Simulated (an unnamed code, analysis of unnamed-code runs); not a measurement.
# Charge state −1 of V_B in BP (F-43m), part 2 of 2

Wanted: the geometry of V_B at charge −1 in BP (F-43m), and the states that it brings. We take a cell of 54 host atoms with 1 B taken out.

unnamed code; plane-wave PAW DFT, PBE; relaxation and single points of a defect supercell at fixed charge in a uniform background.

So far: Set-up; Relaxation, PBE.

### 3. Single point

Level of this step: plane-wave PAW DFT, PBE; single point of a charged defect supercell on the structure relaxed with PBE; PAW set soft_1 (unnamed code).

Defect states can disperse in a cell of this size, so the energy is taken again at a 2×2×2 shifted mesh, on the relaxed structure. This run also reports how far each state near the gap is spread.

The sampling is now a 2×2×2 shifted mesh.

Contents of qm1.point/input.yaml:

```yaml
crystal:
  checkpoint: "../qm1.relax_smeared.run"
  host: checkpoint
total_charge: -1
basis:
  ecutwfc: 420
  xc_grid: 2
hamiltonian:
  xc: pbe
  pseudopotentials: { kind: paw, paw: { folder: soft_1 } }
kpoints:
  mp_grid: { grid: [2, 2, 2], shift: [0.5, 0.5, 0.5] }
scf:
  occupations: { method: fermi_dirac, width: 0.01 }
  max_iter: 100
output:
  forces: true
  eigenvalues: true
  charged_corrections:
    epsilon: 9.31
    static_epsilon: 9.42
    defect_position: [0.666667, 0.333333, 0.666667]
  eigenstates: { localisation: true }
  populations: true
  band_densities: [{ bands: [v1, v1] }, { bands: [c1, c1] }]
  write_density: true
  write_potential: true
  volumetric_format: npy
checkpoint:
  read: "../qm1.relax_smeared.run"
  write: "../qm1.point.run"
  compress: false
  write_wavefunctions: false
  write_every: 100000
```

On the command line:

```console
$ dft run input.yaml --threads 4 --pin off --max-ram 7536MiB --backend cpu --events-out ev --progress --plain --runs-dir out
```

Numbers of over 12 decimals in the logs are rounded to 6 here.

Log:

```text
[...]
Warning: at least one further symmetry operation maps every atom of the structure, as the run holds it, onto an atom to within 2.07e-5 (fractional), and is not used: no operation is sought that the atoms, as the run holds them, miss by more than 2.00e-5, [...]
crystal.checkpoint: the structure is that of <dir>, a `relax` run, at its step 12: its result, under pbe at a charge of -1 e; 53 atoms read, 0 with a starting moment; crystal.structure_sha256 for this input is
[...]
Crystal: 53 atoms, lattice volume = 635.029 Å³
Basis set: ecut = 420 eV, 12339 PW (Γ), exchange–correlation on 144×144×144 points (8 copies of the dense FFT grid, shifted against one another)
Bands: 160, of which v1, the nominal top of the filled ones, is band 107 counted from 1 (106 counted from 0)
Symmetry: 1 space group operations
[...]
k-points: 4 of 8 (time reversal used)
[...]
Stability of the state it starts from, as read at its close in the unpolarized treatment: not read negative (Ritz values of 1 − χ₀K, real part plus size of imaginary part, from 1.4 to 2.0, by its mixing steps under no symmetry)
[...]
iter 1 solved again at ethr=5.93e-4 eV; its pass at ethr=3.10e-3 eV (dr2=1.27e0 eV) is discarded
[...]
SCF iter  14: F=-24466.165568 eV  HF=-24466.165568 eV  |F-HF|=3.47e-8  |Δ(HF+E_count)|=   2.69e-8  Δρ=1.65e-6  dr2=4.66e-8  ethr=4.67e-11  ⟨swp⟩=20.0  Hψ=6061  notcnv=0
SCF 1 converged in 14 iterations: F = -24466.165568 eV  dr2 = 4.66e-8
[...]
SCF converged after 14 iterations
Free energy (F): -24466.165568 eV
[...]
Internal energy: -24466.148635 eV  (E = F + TS)
E sigma→0 (E₀):  -24466.157102 eV
Entropy (-TS):   -0.016933 eV (-0.319 meV/atom)
Fermi energy:    9.884561 eV
[...]
--- Forces (eV/Å), atoms counted from 1 ---
  atom   1  B      0.00734641     0.10371217     0.00732392
  atom   2  P      0.01916779     0.02332125     0.05284139
  [... 8 atoms left out ...]
  atom  11  B     -0.28012077    -0.01250200     0.08024877
  [... 10 atoms left out ...]
  atom  22  P      0.84411105     0.84503270     0.90310408
  [... 1 atom left out ...]
  atom  24  P     -0.81354454    -0.81276611     0.98470699
  atom  25  B     -0.05849984     0.15053351    -0.06127247
  [... 2 atoms left out ...]
  atom  28  P     -0.78418381     0.90213852    -0.91052913
  atom  29  B     -0.33265543    -0.07992438    -0.15966558
  [... 7 atoms left out ...]
  atom  37  B      0.15210492    -0.05933973    -0.06035666
  [... 2 atoms left out ...]
  atom  40  P      0.90239663    -0.78396008    -0.91017360
  atom  41  B     -0.07692067    -0.33082479    -0.15833681
  [... 10 atoms left out ...]
  atom  52  B     -0.01170587    -0.27899155     0.07993089
  [... 1 atom left out ...]
  max |Σ_I F_I| component: 2.48e-5 eV/Å
--- Charged-cell corrections in eV (Makov–Payne, q = -1.000 e, ε = 9.310 of the electrons, 9.420 with the ions) ---
[...]
E_corr1          = +0.259865  (monopole, q²α_M/2εL)
  F Makov-Payne    = n/a  (the rows are of the electrons' constant alone; dft place-levels tells what screens the charge)
[...]
--- Band table (eV) ---
[...]
[... further k-points left out ...]
--- Löwdin populations: 53 sites ---
  site symbol       q [e]
     0      B      3.6426
     1      P      4.3041
  [... 8 atoms left out ...]
    10      B      3.6512
  [... 10 atoms left out ...]
    21      P      4.6509
  [... 1 atom left out ...]
    23      P      4.5685
    24      B      3.6430
  [... 2 atoms left out ...]
    27      P      4.5690
    28      B      3.6413
  [... 7 atoms left out ...]
    36      B      3.6430
  [... 2 atoms left out ...]
    39      P      4.5690
    40      B      3.6413
  [... 10 atoms left out ...]
    51      B      3.6513
  [... 1 atom left out ...]
  spilling = 0.008303 (of n_electrons = 214.000000)
--- Band densities, each state counted as filled ---
  window                                       electrons  max residual (eV)  cut levels
  bands: [v1, v1]                               2.000000             9.5e-7           0
  bands: [c1, c1]                               2.000000             6.6e-6           0
```

The job ended after 58 s (4 threads of Arm Neoverse N1, shared host; peak memory 2.1 GiB; 3.7 min of CPU time).

In the SCF lines HF is the Harris–Foulkes energy and dr2 the Hartree energy of the density residual, in eV; the loop may stop once dr2 is under the threshold and the program's other checks hold. Hψ counts applications of the Hamiltonian.

Under PBE at a 2×2×2 shifted mesh the largest force component on this structure is 0.98 eV/Å, so it isn't at rest in these settings.

States next to the filling edge at the first k-point, on the run's own zero (eigenstates.tsv). The participation number counts the atoms that a state is spread over, of 53; bands count from 0.

```tsv
spin	band	energy (eV)	occupation	participation	largest share on	share
both	100	7.696	2.00	45.2	B45	0.04
both	101	7.700	2.00	45.0	P22	0.04
both	102	7.723	2.00	45.9	P22	0.04
both	103	8.374	2.00	44.5	P24	0.04
both	104	8.380	2.00	44.4	P40	0.03
both	105	9.622	2.00	6.3	P22	0.37
both	106	9.950	0.00	10.1	P40	0.21
both	107	9.970	0.00	10.3	P24	0.27
both	108	10.678	0.00	49.2	P18	0.03
both	109	10.682	0.00	48.4	P24	0.04
both	110	10.682	0.00	47.9	P40	0.04
```

Valence electrons by atom (Löwdin), nearest atoms first, with the excess over far atoms of the same element, which can also hold differences between inequivalent host sites (the log counts sites from 0):

```tsv
atom	distance from the centre (Å)	electrons	excess
P24	2.16	4.569	0.261
P22	2.16	4.651	0.343
P28	2.17	4.569	0.261
P40	2.17	4.569	0.261
B25	3.22	3.643	0.001
B37	3.22	3.643	0.001
B29	3.22	3.641	-0.001
B41	3.22	3.641	-0.001
```

Electrostatic potential energy in the ac plane at fractional y = 0.333, through the centre, with atoms of B within 0.45 Å of it. With pseudopotentials it is smooth inside the atoms' cores, unlike the true potential.

Values in eV, 13 rows by 16 columns, each cell a mean:
```
-23  -4   0  -7  -3 -19 -13   2  -8  -2 -12 -20   1  -4  -5  -7
  7   8   3 -17 -11   6   8   8  -3  -7   6   8   8  -3 -20  -4
  9  11  11   5   0   7  11  13  12   9  11  13  12  10   2   1
-10   8  11   8 -12 -16   5  12  13  14  14  14  13  12   5 -18
-30  -5   3   1  -7 -29 -15   6   7  12  14  14  12   8   4 -15
  1   4  -1 -20  -8   2   3   3 -11  -3  11  14  13   3 -12  -3
  7  11   9  -1  -5   6  11  10   1  -4   7  13  13  10  -1  -4
  1  10  11   8  -4  -4   9  11  10   1  -6   7  12  12   6  -7
-29  -1   7   6 -12 -31 -11   7   6  -3 -30 -21   5   7   4 -24
-11  -1  -2 -16  -4  -7  -6   2 -13  -9  -4 -11   3  -8 -13  -2
  8  10   6 -10 -10   6  10   9  -4 -14   1   9  10   2 -14  -4
  7  11  11   7   1   4  10  11   9   2   1   9  12  10   5   0
-21   5   9   7 -16 -27  -3   8   8  -4 -29 -13   8   9   4 -25
```
Columns run along a (9.6 Å; values clipped at the 3rd and 97th percentile), rows up along c (9.6 Å). Atoms in or near the plane, at fractional coordinates: B at (0.00, 0.00), B at (0.00, 0.33), B at (0.00, 0.67), B at (0.33, 0.00), B at (0.33, 0.33), B at (0.33, 0.67), B at (0.67, 0.00), B at (0.67, 0.33).

Valence density in the ac plane at fractional y = 0.333, through the centre, with atoms of B within 0.45 Å of it. It is the smooth field of the valence electrons, not physical close to the nuclei.

Ten even steps from '0' (0.05 e/Å³) to '9' (0.76 e/Å³), each cell a mean:
```
799766799799866799899766789
777887888777887788777887888
433577776433467775433577776
311136886311124554211136886
310013786310001232100013787
520002588520000011000002588
852112489742000000000001479
686433587685321000000112477
799766799799754210000134689
878887898778887631000246789
544577776444677763100136777
421236886311246774100025776
420013786310024786200013687
621002588520012588420001489
852112479852112489742111479
686333587685333587675323577
799766789799766799799766789
778887888778887899878887888
434577776433577787544577776
311246886311236886321236886
310014786310013797310013787
520002588520002599520002588
842112489852112489852112489
685333587686434587686333587
```
Columns run along a (9.6 Å), rows up along c (9.6 Å). Atoms in or near the plane, at fractional coordinates: B at (0.00, 0.00), B at (0.00, 0.33), B at (0.00, 0.67), B at (0.33, 0.00), B at (0.33, 0.33), B at (0.33, 0.67), B at (0.67, 0.00), B at (0.67, 0.33).

From the caveats of place-levels on the PBE run of this state at a 2×2×2 shifted mesh, each cut to its opening words:

- charge −1: it parts from the run at its places by a charge that spreads by about 1.5 Å along one vector (1.4 Å or more is wide), by its potential at epsilon 9.31, taken [...]
- charge −1: its alignment with the host at atomic sites is doubtful: the mean over the far sites moves by +0.1249 eV from their farther parts to their nearer, more than [...]
- charge −1: the host's ions (past the first shell or, of a walk that freed a part, those that it held) aren't shown at rest: they stand up to 0.019 Å off their sites, 4.03 [...]

### 4. Outcome

| Property | Result |
| --- | --- |
| charge | −1 |
| total moment | none, the run has no spin polarisation |
| energy gained in the first finished relaxation of this state as set up | 1.64 eV, from the randomly displaced start |
| largest displacement from the ideal sites | 0.19 Å |
| atoms nearest to the centre | P 2.16, P 2.16, P 2.17, P 2.17, B 3.22, B 3.22, B 3.22, B 3.22, B 3.23, B 3.23, B 3.23, B 3.23, B 3.23, B 3.23 Å |
| states at the filling edge | filled in part |

What this shows: At charge −1 the cell relaxes by 1.64 eV from its start (a figure that depends in part on that start) in its first finished relaxation; after the last one (PBE) atoms stand up to 0.19 Å from the ideal sites. place-levels (PBE) holds charge −1 at 0 μB (lowest) and 2 μB (0.24 eV over the lowest), and puts (0/−1) at 1.23 eV above the valence top, with a gap of 1.25 eV. The energy fell by 1.636 eV from the randomly displaced start; against the sites as typed, P40 ends farthest off, by 0.19 Å, once the mean shift is taken out. Against a neutral run at the same places, place-levels reads the difference in charge as wide (1.45 Å where it is widest against the cell, wide from 1.36 Å); the carrier so read can be that of either run. Under PBE at a 2×2×2 shifted mesh, some levels at the filling edge are filled in part, under a smearing of 0.01 eV. What this leaves open: PBE makes the gap too small and tends to spread out bound carriers; force components of up to 0.98 eV/Å remain in a run at the final settings.

[Logs are printed without paths, hosts, clocks, repeated set-up lines and the standing remarks that a program may print on its own settings, such as how far it seeks lower states.]

[Hosts, paths, dates, database ids (printed as entryN), source tags and the programs' standing remarks are cut or masked in the printed files.]

[A defect's name tells the site on which it was built; relaxed atoms can leave that site.]

[For some hosts the program warned that the k-mesh of the response run may be too coarse for force constants and the static dielectric constant; such warnings are not shown here.]
